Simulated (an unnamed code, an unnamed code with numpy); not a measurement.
## NaCl: Seebeck coefficient, 300 K against p-type doping, fitted and tested on a withheld row

The database entry behind the starting cell differs from later determinations by our own check (an axis about 0.4 % short against later determinations), so it need not match the best structure at ambient conditions.

System: NaCl, 1 Na and 1 Cl in the cell, space group Fm-3m. Cell as run: a = 3.974, b = 3.974, c = 3.974 Å, angles 60.0, 60.0, 60.0°, 2 atoms. From the study “Carriers in NaCl”.

Method: DFT PBE, scalar-relativistic, plane waves, PAW (unnamed code). Settings shared by all rows: cutoff 420 eV, Gaussian occupations. Semilocal functionals usually give gaps that are too small, and light masses that are too light along with them. The cell is held at the given size, where this functional leaves a pressure of 1.0 GPa; gaps, masses and elastic constants belong to that cell. Without spin–orbit coupling the valence top is threefold; the coupling would split off one band and change the heavy-hole masses.

Boltzmann transport in rigid bands with a constant relaxation time, without phonon drag. Mean of the diagonal.

Computed values, one withheld:

```csv
p-type doping (cm⁻³),"Seebeck coefficient, 300 K (μV/K)"
1.000e17,954.7
1.000e18,756.3
3.000e18,661.7
1.000e19,558.0
3.000e19,463.6
1.000e20,?
3.000e20,269.0
1.000e21,174.9
```

**Question.** What Seebeck coefficient, 300 K should the row at p-type doping = 1.000e20 cm⁻³ hold? Fit a suitable law to the other rows.

**Law.** For a non-degenerate semiconductor the Seebeck coefficient moves by (k/e) ln 10 = 198 μV/K for each decade of carriers, a straight line in log10 n. Only rows with |S| over 200 μV/K (a picked bound, near the onset of degeneracy) and past any maximum of |S| are used. In symbols, S = c0 + c1 log10 n, with Seebeck coefficient, 300 K in μV/K.

**Fit.** Least squares on 6 rows: the means are 18.7385 for log10 n and 610.55 for the value; the sums about the means are Sxx = 7.27229 and Sxy = -1435.37. So c1 = Sxy/Sxx = -197.375 and c0 = 610.55 − c1 × 18.7385 = 4309.05.

```csv
p-type doping (cm⁻³),log10 n,computed,fit,computed − fit
1.000e17,17,954.7,953.68,1.02
1.000e18,18,756.3,756.30,0.00
3.000e18,18.477,661.7,662.15,-0.45
1.000e19,19,558.0,558.93,-0.93
3.000e19,19.477,463.6,464.78,-1.18
3.000e20,20.477,269.0,267.40,1.60
```

The slope is -197 μV/K a decade, 99 % of the non-degenerate 198.

**Prediction.** At p-type doping = 1.000e20 cm⁻³, log10 n = 20, so the law predicts 361.55 μV/K. The computed value is 360.8 μV/K, 0.75 below the prediction (0.2 % of it). The row lies between fitted rows, so this is an interpolation. The miss is smaller than the rms residual of the fit, 1.00.

Measured cost of this study's runs, whether or not they are used above (unnamed code, PBE, NaCl, 2 atoms, cutoff 420 eV), all on 4 threads of Arm Neoverse V1, shared host:

| run | k-mesh | dense mesh | wall time |
| --- | --- | --- | --- |
| SCF | 6×6×6 | – | 0.32 s |
| SCF | 8×8×8 | – | 0.52 s |
| SCF, dense-mesh levels and bands, from a saved state | 8×8×8 | 16×16×16 | 1.3 s |
| SCF and states at listed k-points, from a saved state | 8×8×8 | – | 0.97 s |

[Launcher and loader lines and one remark on files are left out of these logs.]

[Logs are printed without paths, hosts, clocks, repeated set-up lines and the standing remarks that a program may print on its own settings, such as how far it seeks lower states.]

[Hosts, paths, dates, database ids (printed as entryN), source tags and the programs' standing remarks are cut or masked in the printed files.]
